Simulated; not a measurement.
# Te2W (model structure) sheet: optical absorption, part 3 of 3

Wanted: the polarisability per area and the absorbance of a Te2W (model structure) sheet. The structure is a model built here, which may or may not match a known phase.

DFT, PBE, plane-wave PAW, default files, scalar-relativistic, independent-particle optical response without local fields.

So far. Step 3 (Ground state and bands): There is a gap, 1.06 eV on the path, so no carriers' term is needed.

### 5. Static response with local fields

Perturbation theory gives the static response with local fields and the functional's kernel, and it needs no empty bands.

This step: DFT, PBE, plane-wave PAW, default files, scalar-relativistic, static field response by perturbation theory with local fields.

input.yaml reads:

```yaml
crystal:
  lattice:
    - [3.5584109922, 0.0, 0.0]
    - [5.3376164883, 3.0816743163, 0.0]
    - [0.0, 0.0, 18.63]
  atoms:
    - { symbol: W, position: [0.0, 0.3333333333, 0.4999999981] }
    - { symbol: Te, position: [0.0, 0.0, 0.5973360743] }
    - { symbol: Te, position: [0.0, 0.0, 0.4026639257] }
  periodic: [true, true, false]
kpoints:
  mp_grid: { grid: [15, 15, 1] }
scf:
  occupations: { method: fixed }
hamiltonian:
  xc: pbe
  pseudopotentials: { kind: paw }
dielectric: {}
```

Started as:

```
> dft run input.yaml --threads 4 --pin off --max-ram 8192MiB --backend cpu --events-out ev --progress --plain --runs-dir out
```

Numbers of over 12 decimals in the logs are rounded to 6 here.

The log of the run:

```text
[...]
Warning: crystal.symmetry: narrowed to the stabiliser of the run's FFT grids — unitary ops 12 → 6. A dielectric: run reduces its k-points by its symmetry operations and, unless it solves one direction alone, fills in the field directions that it does not solve by them, which is exact only for operations that map its FFT grids onto themselves: under any other, a row that it fills in would bear another direction's share of the grids' error, or an atom's Born charges a like atom's. Excluded: 6 operations. The run can therefore solve more perturbations, solve them on more k-points, or both, and cost more. [rest of the remark cut]
[...]
Crystal: 3 atoms, lattice volume = 340.528 Å³
Basis set: ecut = 420 eV, 6565 PW (Γ), exchange–correlation on 48×144×432 points (8 copies of the dense FFT grid, shifted against one another)
Bands: 28, of which v1, the nominal top of the filled ones, is band 23 counted from 1 (22 counted from 0)
Symmetry: 12 space group operations
k-points: 64 of 225 (irreducible under 2 space group operations, time reversal used)
[...]
SCF iter   1: F=—  HF=-24344.925600 eV  |F-HF|=—  |Δ(HF+E_count)|=         —  Δρ=2.09e-3  dr2=7.15e-3  ethr=1.77e-3  ⟨swp⟩=7.6  Hψ=8909  notcnv=0  defer=184
[...]
SCF iter  10: F=-24344.933741 eV  HF=-24344.933741 eV  |F-HF|=6.91e-11  |Δ(HF+E_count)|=  5.09e-10  Δρ=5.67e-8  dr2=1.71e-11  ethr=1.00e-12  ⟨swp⟩=17.6  Hψ=13654  notcnv=0
SCF 1 converged in 10 iterations: F = -24344.933741 eV  dr2 = 1.71e-11
[...]
DFPT response loops at Γ: preconditioner auto → none (the input reference at scf.mixing.eps_inf says where Resta's filter doesn't serve); β = 0.50; Broyden in place of MSR1
── the response to a field inside a basis, on 20×16×1 k-points: an SCF that follows is theirs, and a resumed run solves both again ──
Bands: 24, of which v1, the nominal top of the filled ones, is band 23 counted from 1 (22 counted from 0)
k-points: 160
[...]
Eigensolver: Dense (160 Hₖ)
SCF iter   1: F=—  HF=-24344.920923 eV  |F-HF|=—  |Δ(HF+E_count)|=         —  Δρ=6.49e-5  dr2=3.38e-6  ethr=1.00e-1
[...]
SCF iter   5: F=-24344.920929 eV  HF=-24344.920929 eV  |F-HF|=5.03e-9  |Δ(HF+E_count)|=   1.14e-8  Δρ=9.32e-7  dr2=7.23e-9  ethr=2.40e-10
SCF 1 converged in 5 iterations: F = -24344.920929 eV  dr2 = 7.23e-9
[...]
SCF converged after 10 iterations
Free energy (F): -24344.933741 eV
[...]
Internal energy: -24344.933741 eV  (E = F + TS)
E sigma→0 (E₀):  -24344.933741 eV
Fermi energy:    -4.680776 eV
[...]
--- Band table (eV; the first three rows and the last of 64) ---
  k-point 0: bands = [... 19 lower, -6.4988, -5.5939, -5.5939, -5.1905, -1.6496 (-1.6496°), -1.6496 (-1.6496°), -1.3841, -1.3841, ... 1 higher]
  k-point 1: bands = [... 19 lower, -6.4465, -5.6884, -5.5808, -5.1960, -1.8900 (-1.8900°), -1.7913 (-1.7913°), -1.5720 (-1.5720°), -1.5135, ... 1 higher]
  k-point 2: bands = [... 19 lower, -6.2959, -5.9325, -5.6411, -5.2409, -2.4413, -2.2826, -1.8338, -1.3824, ... 1 higher]
  k-point 63: bands = [... 19 lower, -7.6647, -7.2665, -6.1912, -5.1360, -3.1504, -2.7913, -2.3464, -0.8233, ... 1 higher]
  ° read free of the cell's end (the report's vacuum.weakly_bound_levels)
--- Dielectric response (ions clamped): 3 representative field directions + reference, inside a basis on a mesh of 320 k-points (Σ response iterations 15) ---
  ε∞ (high-frequency dielectric tensor):
        4.974014    -0.000000     0.000000
       -0.000000     4.974014     0.000000
        0.000000     0.000000     1.202640
  α∞ (the layer's polarisability for a field applied outside it; Å, Gaussian; ε∞ is over the cell's 31.053 Å):
        9.820416    -0.000000     0.000000
       -0.000000     9.820416     0.000000
        0.000000     0.000000     0.500755
  Born effective charges Z* (e; rows j = field, columns β = displacement):
    site 0:
        -2.53132    0.00000    0.00000
         0.00000   -2.53132    0.00000
         0.00000    0.00000   -0.13524
    site 1:
         1.26566   -0.00000   -0.00000
        -0.00000    1.26566   -0.00000
        -0.00000    0.00000    0.06762
    site 2:
         1.26566   -0.00000    0.00000
        -0.00000    1.26566    0.00000
         0.00000   -0.00000    0.06762
  Z* charge neutrality: 9.866e-4 e pre-enforcement
  solved inside a basis spanned on kpoints, on 20×16×1 k-points transformed towards the longest dipole: ε∞ is read to err by 1.7e-2, Z* by 1.7e-2 e (field_mesh: kpoints solves on kpoints); Z* is corrected for what the basis lacks
```

Wall time 2 min (4 threads of Intel Xeon Platinum 8488C (Sapphire Rapids), shared host); peak memory 3.1 GiB; 7.7 min of CPU time.

Numbers from this step:

| Item | Value |
| --- | --- |
| static polarisability along x | 9.820 Å |

Polarisability per area with local fields (Å):

```
9.82 0.00 0.00
0.00 9.82 0.00
0.00 0.00 0.50
```

Diagonal elements. Born, by row:

```
atom  Z*xx (e)  Z*yy (e)  Z*zz (e)
  W1    -2.531    -2.531    -0.135
 Te2     1.266     1.266     0.068
 Te3     1.266     1.266     0.068
```

The principal values of the polarisability per area with local fields are 0.50, 9.82 and 9.82 Å.

### 6. Results

```yaml
gap_on_the_path: 1.06 eV
least_direct_gap_on_the_path: 1.06 eV
static_polarisability_along_x: 10.2 Å
onset_0p5_absorbance_or_the_direct_gap_if_higher: 1.06 eV
strongest_absorbance_peak: 3.70 eV
peak_absorbance: 24.0 %
static_polarisability_along_x_static_response_with_local_fields: 9.82 Å
```

In words: At this level (PBE, independent particles) the Te2W sheet has a static in-plane polarisability of 10.24 Å (9.82 Å with local fields) and absorbs 13.7 % of green light at normal incidence. The gap on the path is direct, 1.06 eV. Lines 0.1 eV wide carry a tail of absorption under the direct gap, past the threshold already at 0.98 eV. In the base run the highest peak of the absorbance is 24.0 % of normally incident light, at 3.70 eV (E ∥ x, up to 10 eV). With local fields and the functional's kernel the static response is 9.82 against 10.2 for independent particles (-4 %). In the base spectrum excitons and phonon-assisted transitions are missing, and so are local fields; PBE gaps are as a rule too small, which pulls the onset down and the polarisability up. In the base run ε includes the program's bounded estimate of what the bands above those summed add. Spin-orbit coupling is left out although heavy atoms are present. In the base run the cell is 18.6 Å high, and the in-plane polarisability is (ε − 1) times that height over 4π; a run in another cell uses its own height. Besides steps told in other documents, this task had 1 step that the program refused or didn't finish and 1 step that ran out of time; those not told in a step above aren't shown.

[Logs are printed without paths, hosts, clocks, repeated set-up lines and the standing remarks that a program may print on its own settings, such as how far it seeks lower states.]

[Hosts, paths, dates, database ids (printed as entryN), source tags and the programs' standing remarks are cut or masked in the printed files.]
